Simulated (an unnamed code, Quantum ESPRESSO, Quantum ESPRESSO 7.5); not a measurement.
# Tuning the work function of Al(111)

Which overlayers raise and which lower the work function of Al(111), and does electronegativity predict it?

Method: plane-wave DFT, PBE, GBRV ultrasoft pseudopotentials (geometry by the unnamed code with PAW datasets; geometry under PBE), in Quantum ESPRESSO 7.5.

The experiments to compare with:

“Properties of real metallic surfaces: Effects of density functional semilocality and van der Waals nonlocality” (2017, arxiv:1702.08515) quotes from earlier work for Al (clean (111) face): work function (clean (111) face) 4.32 eV.

This is a report of a sequence of runs, with most program output left out.

## Step 1: Set-up

The cell holds 5 atoms: 5 Al. Cell: a = 2.864 Å, b = 2.864 Å, c = 25.353 Å, α = 90.0°, β = 90.0°, γ = 60.0°. It derives from Al. Vacuum lies along c.

This is the clean slab. Each overlayer is one atom a surface cell, set on the fcc site and held there by symmetry.

## Step 2: Geometry from the unnamed code, clean face

The geometry comes first, from a plane-wave PAW code, so that the later runs on this slab share one structure.

Input file input.yaml:

```yaml
crystal:
  lattice:
    - [2.8637824638, 0.0, 0.0]
    - [1.4318912319, 2.4801083646, 0.0]
    - [0.0, 0.0, 25.3530743609]
  atoms:
    - { symbol: Al, position: [0.6666666667, 0.6666666667, 0.315543586] }
    - { symbol: Al, position: [0.0, 0.0, 0.407771793] }
    - { symbol: Al, position: [0.3333333333, 0.3333333333, 0.5] }
    - { symbol: Al, position: [0.6666666667, 0.6666666667, 0.592228207] }
    - { symbol: Al, position: [0.0, 0.0, 0.684456414] }
kpoints:
  mp_grid: { grid: [12, 12, 1] }
hamiltonian:
  xc: pbe
scf:
  occupations: { method: fermi_dirac, width: 0.1 }
  convergence: { dr2_threshold: 1.0e-08 }
efield:
  axis: 3
  dipole_correction: true
  ramp_position: 0.97
  ramp_width: 0.04
relax:
  f_tol: 0.01
  constraints: [{ sites: [0, 1, 2] }]
output:
  write_potential: true
  write_density: true
  volumetric_format: npy
```

On the command line:

```bash
$ dft run input.yaml --threads 2 --pin off --max-ram 4096MiB --backend cpu --events-out ev --progress --plain --runs-dir out
```

Run time: 5.3 s. Hardware: 2 threads of Arm Neoverse V2, shared host; peak memory 0.35 GiB.

The steps of the relaxation:

```
step  energy less that of the first step (eV)  largest force component (eV/Å)
   1                                   0.0000                          0.0775
   2                                  -0.0007                          0.0241
   3                                  -0.0007                          0.0006
```

Forces are held to the 6 operations that the run works with; a distortion that breaks them can't arise in this run.

The atoms that moved most (Å):

```
atom     dx     dy      dz  length
 Al5  0.000  0.000   0.014   0.014
 Al4  0.000  0.000  -0.008   0.008
```

Final coordinates:

```xyz
5
Lattice="2.8638 0.0000 0.0000 1.4319 2.4801 0.0000 0.0000 0.0000 25.3531" Properties=species:S:1:pos:R:3
Al    2.8638    1.6534    8.0000
Al    0.0000    0.0000   10.3383
Al    1.4319    0.8267   12.6765
Al    2.8638    1.6534   15.0065
Al    0.0000    0.0000   17.3676
```

 Held were the atoms numbered 1, 2 and 3; the forces quoted are those on the free ones.

This step gave:

- free energy: -2686.8254 eV
- energy at zero smearing: -2686.7907 eV
- smearing term TS: 0.06927 eV
- Fermi energy: 1.466 eV
- symmetry operations: 6
- work function of the upper face: 4.115 eV
- work function of the lower face: 4.121 eV
- dipole along the normal: 2.10e-4 e·Å

## Step 3: Ground state, clean face

Open boundaries by another road: assume_isolated = 'esm' with bc1, the slab centred on z = 0.

Level of this step: plane-wave DFT, PBE, GBRV ultrasoft pseudopotentials (Quantum ESPRESSO 7.5).

Input file clean.esm.in:

```
&control
  prefix = 'clean.esm'
  outdir = './out'
  pseudo_dir = './pseudo'
  calculation = 'scf'
  tprnfor = .true.
/
&system
  ibrav = 0
  nat = 5
  ntyp = 1
  ecutwfc = 40
  ecutrho = 200
  occupations = 'smearing'
  smearing = 'mv'
  degauss = 0.02
  assume_isolated = 'esm'
  esm_bc = 'bc1'
/
&electrons
  conv_thr = 1e-07
  mixing_beta = 0.4
  electron_maxstep = 120
  mixing_mode = 'local-TF'
/
ATOMIC_SPECIES
  Al  26.9815  al_pbe_v1.uspp.F.UPF
CELL_PARAMETERS angstrom
  2.86378246382125 0.00000000000000 0.00000000000000
  1.43189123191063 2.48010836458159 0.00000000000000
  0.00000000000000 0.00000000000000 25.35307436090000
ATOMIC_POSITIONS crystal
  Al  0.666666666667 0.666666666667 -0.184741999732
  Al  0.000000000000 0.000000000000 -0.092513792732
  Al  0.333333333333 0.333333333333 -0.000285585732
  Al  0.666666666667 0.666666666667 0.091613756870
  Al  0.000000000000 -0.000000000000 0.184741999732
K_POINTS automatic
  12 12 1 0 0 0
```

On the command line:

```bash
$ OMP_NUM_THREADS=1 mpirun -n 2 pw.x -nk 2 -in clean.esm.in > clean.esm.out
```

Numbers from this step:

- free energy: -455.6024 eV
- Fermi energy: -4.106 eV
- vacuum line at the lower end of the cell, over the Fermi level: 4.108 eV
- vacuum line at the upper end of the cell, over the Fermi level: 4.104 eV

Electrostatic potential energy of an electron; zero at the Fermi level. The potential energy, planar mean by z:

```
z (Å)  potential energy, planar mean (eV)
-12.5                                4.11
-12.0                                4.11
-11.5                                4.11
-11.0                                4.11
-10.5                                4.11
-10.0                                4.11
 -9.5                                4.11
 -9.0                                4.11
 -8.5                                4.10
 -8.0                                4.10
 -7.5                                4.06
 -7.0                                3.94
 -6.5                                3.52
 -6.0                                2.11
 -5.5                               -2.21
 -5.0                               -11.1
 -4.5                               -13.0
 -4.0                               -4.48
 -3.5                              -0.510
 -3.0                               -4.88
 -2.5                               -13.3
 -2.0                               -10.7
 -1.5                               -2.17
 -1.0                               -1.03
 -0.5                               -7.97
  0.0                               -14.2
  0.5                               -7.69
  1.0                              -0.974
  1.5                               -2.44
  2.0                               -11.1
  2.5                               -13.1
  3.0                               -4.48
  3.5                              -0.384
  4.0                               -4.46
  4.5                               -13.0
  5.0                               -11.1
  5.5                               -2.21
  6.0                                2.11
  6.5                                3.52
  7.0                                3.94
  7.5                                4.06
  8.0                                4.09
  8.5                                4.10
  9.0                                4.10
  9.5                                4.10
 10.0                                4.10
 10.5                                4.10
 11.0                                4.10
 11.5                                4.10
 12.0                                4.10
 12.5                                4.10
```

The vacuum levels are read from the outermost 0.7 Å of the cell on either side.

The run needed 30 iterations to bring the estimated error under 1e-07 Ry; the largest force on any atom, held or free, is 0.07 eV/Å.

Inside the slab this potential holds the local part of the pseudopotentials, which can be repulsive at the nuclei; only its value in the vacuum has a meaning of its own.

## Step 4: Projections on atomic orbitals, clean face

Projections on atomic orbitals tell which layers and orbitals hold the states near the zero of energy.

Input file clean.pdos.in:

```
&projwfc
  prefix = 'clean.esm'
  outdir = './out'
  filpdos = 'clean.pdos'
  Emin = -12.106
  Emax = -0.106
  DeltaE = 0.1
  ngauss = 0
  degauss = 0.01
/
```

On the command line:

```bash
$ OMP_NUM_THREADS=1 mpirun -n 2 projwfc.x -in clean.pdos.in > clean.pdos.out
```

Read from the output:

| Quantity | Value |
| --- | --- |
| spilling of the projection | 0.016 |

Projected DOS an atom over height of the atomic layer and energy from the Fermi level. Columns are the atomic layers from the bottom up.

Values in states/eV, 22 rows by 5 columns, each cell a mean:
```
0.535 0.419 0.600 0.413 0.540
0.474 0.423 0.304 0.426 0.476
0.447 0.358 0.338 0.359 0.450
0.435 0.368 0.342 0.368 0.436
0.497 0.420 0.419 0.422 0.496
0.540 0.461 0.491 0.461 0.542
0.308 0.232 0.270 0.233 0.309
0.424 0.344 0.349 0.347 0.428
0.318 0.331 0.241 0.335 0.313
0.396 0.364 0.409 0.362 0.396
0.518 0.470 0.562 0.469 0.524
0.294 0.225 0.197 0.228 0.293
0.306 0.336 0.287 0.337 0.304
0.428 0.385 0.374 0.386 0.429
0.250 0.275 0.375 0.270 0.252
0.245 0.223 0.159 0.225 0.243
0.370 0.363 0.335 0.365 0.373
0.203 0.225 0.260 0.224 0.206
0.195 0.242 0.255 0.239 0.195
0.315 0.292 0.258 0.295 0.322
0.156 0.219 0.242 0.215 0.155
0.184 0.230 0.238 0.230 0.187
```
Columns: height of the atomic layer (Å) from -4.68 to 4.68; rows upwards: energy from the Fermi level (eV) from -8.00 to 1.40.

The atomic orbitals miss 1.6 % of the occupied states; for empty states the projections can miss much more.

## Step 5: Relaxation with the unnamed code, N overlayer

Level of this step: plane-wave DFT, PBE, unnamed-code PAW (unnamed code).

System of this step: Al(111), 5 layers, one monolayer of N on fcc sites. The cell holds 6 atoms: 5 Al and 1 N. Its edges and angles: a = 2.864 Å, b = 2.864 Å, c = 28.353 Å, α = 90.0°, β = 90.0°, γ = 60.0°. It derives from Al. Vacuum lies along c.

input.yaml, the sections that differ from step 2:

```yaml
crystal:
  lattice:
    - [2.8637824638, 0.0, 0.0]
    - [1.4318912319, 2.4801083646, 0.0]
    - [0.0, 0.0, 28.3530743609]
  atoms:
    - { symbol: Al, position: [0.6666666667, 0.6666666667, 0.2927372141] }
    - { symbol: Al, position: [0.0, 0.0, 0.3752068807] }
    - { symbol: Al, position: [0.3333333333, 0.3333333333, 0.4576765474] }
    - { symbol: Al, position: [0.6666666667, 0.6666666667, 0.540146214] }
    - { symbol: Al, position: [0.0, 0.0, 0.6226158806] }
    - { symbol: "N", position: [0.3333333333, 0.3333333333, 0.6570402925] }
# kpoints, hamiltonian, scf, efield, relax, output: as in step 2
```

On the command line:

```bash
$ dft run input.yaml --threads 2 --pin off --max-ram 4096MiB --backend cpu --events-out ev --progress --plain --runs-dir out
```

It took 20 s on 2 threads; peak memory 0.38 GiB.

Step by step:

```
step  energy less that of the first step (eV)  largest force component (eV/Å)
   1                                   0.0000                          3.4662
   2                                  -0.3677                          2.8366
   3                                  -1.0910                          1.0453
   4                                  -1.1835                          0.3508
   5                                  -1.2019                          0.1054
   6                                  -1.2039                          0.0179
   7                                  -1.2040                          0.0018
   8                                  -1.2040                          0.0015
```

The atoms that moved most (Å):

```
atom     dx     dy     dz  length
 Al5  0.000  0.000  0.738   0.738
```

Final coordinates:

```cif
data_structure
_symmetry_space_group_name_H-M 'P 1'
_symmetry_Int_Tables_number 1
_cell_length_a 2.8638
_cell_length_b 2.8638
_cell_length_c 28.3531
_cell_angle_alpha 90.000
_cell_angle_beta 90.000
_cell_angle_gamma 60.000
_cell_volume 201.38
loop_
_atom_site_label
_atom_site_type_symbol
_atom_site_fract_x
_atom_site_fract_y
_atom_site_fract_z
_atom_site_occupancy
Al1 Al 0.66667 0.66667 0.29274 1
Al2 Al 0.00000 0.00000 0.37521 1
Al3 Al 0.33333 0.33333 0.45768 1
Al4 Al 0.66667 0.66667 0.54011 1
Al5 Al 0.00000 0.00000 0.64864 1
N6 N 0.33333 0.33333 0.65704 1
```

The relaxation lowers the energy by 201 meV an atom. Held were the atoms numbered 1, 2 and 3; the forces quoted are those on the free ones.

Numbers from this step:

```
free energy                     : -3071.5912 eV
energy at zero smearing         : -3071.5599 eV
smearing term TS                : 0.06252 eV
Fermi energy                    : 0.7680 eV
work function of the upper face : 5.354 eV
work function of the lower face : 4.007 eV
dipole along the normal         : -0.05288 e·Å
```

## Step 6: Self-consistent run, N overlayer

Level of this step: plane-wave DFT, PBE, GBRV ultrasoft pseudopotentials (Quantum ESPRESSO 7.5).

Input file N.esm.in:

```
&control
  prefix = 'N.esm'
  outdir = './out'
  pseudo_dir = './pseudo'
  calculation = 'scf'
  tprnfor = .true.
/
&system
  ibrav = 0
  nat = 6
  ntyp = 2
  ecutwfc = 40
  ecutrho = 200
  occupations = 'smearing'
  smearing = 'mv'
  degauss = 0.02
  assume_isolated = 'esm'
  esm_bc = 'bc1'
/
&electrons
  conv_thr = 1e-07
  mixing_beta = 0.4
  electron_maxstep = 120
  mixing_mode = 'local-TF'
/
ATOMIC_SPECIES
  Al  26.9815  al_pbe_v1.uspp.F.UPF
  N   14.0070  n_pbe_v1.2.uspp.F.UPF
CELL_PARAMETERS angstrom
  2.86378246382125 0.00000000000000 0.00000000000000
  1.43189123191063 2.48010836458159 0.00000000000000
  0.00000000000000 0.00000000000000 28.35307436090000
ATOMIC_POSITIONS crystal
  Al  0.666666666667 0.666666666667 -0.182151840716
  Al  0.000000000000 0.000000000000 -0.099682174116
  Al  0.333333333333 0.333333333333 -0.017212507416
  Al  0.666666666667 0.666666666667 0.065216560977
  Al  -0.000000000000 0.000000000000 0.173746545412
  N   0.333333333333 0.333333333333 0.182151840716
K_POINTS automatic
  12 12 1 0 0 0
```

On the command line:

```bash
$ OMP_NUM_THREADS=1 mpirun -n 2 pw.x -nk 2 -in N.esm.in > N.esm.out
```

This step gave:

```
free energy                                                    : -730.3737 eV
Fermi energy                                                   : -4.673 eV
vacuum line at the lower end of the cell, over the Fermi level : 3.992 eV
vacuum line at the upper end of the cell, over the Fermi level : 5.355 eV
```

The potential energy, planar mean oscillates, so the rows of the table below give means over windows of 2.34 Å about each position, cut where the curve ends. Its maxima inside the range that stand out by 2 % of the span (Å: eV): -4.0: -0.489, -1.6: -0.430, 0.7: -0.505, 3.4: 2.14. Its minima: -5.1: -14.1, -2.8: -14.2, -0.5: -14.2, 1.9: -14.1, 5.1: -21.4.

Electrostatic potential energy of an electron; zero at the Fermi level. Potential energy, planar mean against z; means over each step:

z (Å), potential energy, planar mean (eV) and a bar from the least value:
```
   -12.95        4.0 ###########################
   -10.61        4.0 ###########################
    -8.27        3.9 ##########################
    -5.93       -4.4 ######
    -3.59       -6.8 
    -1.25       -6.7 
     1.09       -6.7 
     3.43       -1.6 #############
     5.77       -5.4 ###
     8.11        5.3 ##############################
    10.45        5.4 ##############################
    12.79        5.4 ##############################
```

The covered face stands at 5.35 eV against 4.10 eV when clean.

Inside the slab this potential holds the local part of the pseudopotentials, which can be repulsive at the nuclei; only its value in the vacuum has a meaning of its own.

## Step 7: Projections on atomic orbitals, N overlayer

Input file N.pdos.in:

```
&projwfc
  prefix = 'N.esm'
  outdir = './out'
  filpdos = 'N.pdos'
  Emin = -12.674
  Emax = -0.673
  DeltaE = 0.1
  ngauss = 0
  degauss = 0.01
/
```

On the command line:

```bash
$ OMP_NUM_THREADS=1 mpirun -n 2 projwfc.x -in N.pdos.in > N.pdos.out
```

This step gave:

| Item | Value |
| --- | --- |
| spilling of the projection | 0.0134 |

Projected DOS an atom over height of the atomic layer and energy from the Fermi level. Columns are the atomic layers from the bottom up.

Values in states/eV, 22 rows by 5 columns, each cell a mean:
```
0.34 0.34 0.34 0.30 0.04
0.55 0.51 0.45 0.57 0.06
0.45 0.35 0.34 0.44 0.05
0.52 0.39 0.39 0.45 0.06
0.56 0.45 0.46 0.55 0.06
0.29 0.36 0.34 0.28 0.07
0.46 0.33 0.36 0.44 0.50
0.39 0.30 0.31 0.40 0.96
0.45 0.36 0.35 0.41 1.04
0.39 0.39 0.38 0.37 0.76
0.32 0.38 0.38 0.31 0.54
0.39 0.29 0.28 0.38 0.49
0.46 0.39 0.39 0.45 0.41
0.16 0.22 0.22 0.15 0.24
0.41 0.44 0.43 0.43 0.30
0.30 0.20 0.21 0.31 0.31
0.26 0.29 0.28 0.29 0.61
0.29 0.32 0.32 0.33 0.40
0.24 0.26 0.25 0.26 0.07
0.18 0.15 0.15 0.18 0.01
0.19 0.29 0.29 0.20 0.01
0.22 0.25 0.24 0.23 0.01
```
Columns: height of the atomic layer (Å) from -5.16 to 5.05 (not evenly spaced); rows upwards: energy from the Fermi level (eV) from -8.00 to 1.50.

The atomic orbitals miss 1.3 % of the occupied states; for empty states the projections can miss much more.

## Step 8: Relaxation with the unnamed code, P overlayer

Level of this step: plane-wave DFT, PBE, unnamed-code PAW (unnamed code).

System of this step: Al(111), 5 layers, one monolayer of P on fcc sites. The cell holds 6 atoms: 5 Al and 1 P. Cell: a = 2.864 Å, b = 2.864 Å, c = 28.353 Å, α = 90.0°, β = 90.0°, γ = 60.0°. It derives from Al. Vacuum lies along c.

input.yaml, as its differences from the input of step 5:

```diff
@@ -11,3 +11,3 @@
     - { symbol: Al, position: [0.0, 0.0, 0.6226158806] }
-    - { symbol: "N", position: [0.3333333333, 0.3333333333, 0.6570402925] }
+    - { symbol: P, position: [0.3333333333, 0.3333333333, 0.6779862563] }
 kpoints:
```

On the command line:

```bash
$ dft run input.yaml --threads 2 --pin off --max-ram 4096MiB --backend cpu --events-out ev --progress --plain --runs-dir out
```

The job ended after 13 s (2 threads; peak memory 0.39 GiB; 26 s of CPU time).

Relaxation path:

```
step  energy less that of the first step (eV)  largest force component (eV/Å)
   1                                   0.0000                          2.8681
   2                                  -0.2673                          1.5658
   3                                  -0.4392                          0.3901
   4                                  -0.4497                          0.1840
   5                                  -0.4524                          0.0038
```

The atoms that moved most (Å):

```
atom     dx     dy      dz  length
  P6  0.000  0.000   0.309   0.309
 Al5  0.000  0.000  -0.078   0.078
 Al4  0.000  0.000  -0.010   0.010
```

Final coordinates:

```xyz
6
Lattice="2.8638 0.0000 0.0000 1.4319 2.4801 0.0000 0.0000 0.0000 28.3531" Properties=species:S:1:pos:R:3
Al    2.8638    1.6534    8.3000
Al    0.0000    0.0000   10.6383
Al    1.4319    0.8267   12.9765
Al    2.8638    1.6534   15.3050
Al    0.0000    0.0000   17.5747
P     1.4319    0.8267   19.5323
```

The relaxation lowers the energy by 75 meV an atom. Held were the atoms numbered 1, 2 and 3; the forces quoted are those on the free ones.

This step gave:

- free energy: -3442.3257 eV
- energy at zero smearing: -3442.2845 eV
- smearing term TS: 0.08233 eV
- Fermi energy: 1.750 eV
- work function of the upper face: 4.793 eV
- work function of the lower face: 4.064 eV
- dipole along the normal: -0.02860 e·Å

(Continued in part 2 of 2.)

[Logs are printed without paths, hosts, clocks, repeated set-up lines and the standing remarks that a program may print on its own settings, such as how far it seeks lower states.]

[Hosts, paths, dates, database ids (printed as entryN), source tags and the programs' standing remarks are cut or masked in the printed files.]

[Maps of the electrostatic potential energy from the unnamed code leave out the sawtooth potential of an applied field or a dipole correction, so their vacuum need not be flat; planar profiles and work functions include it.]
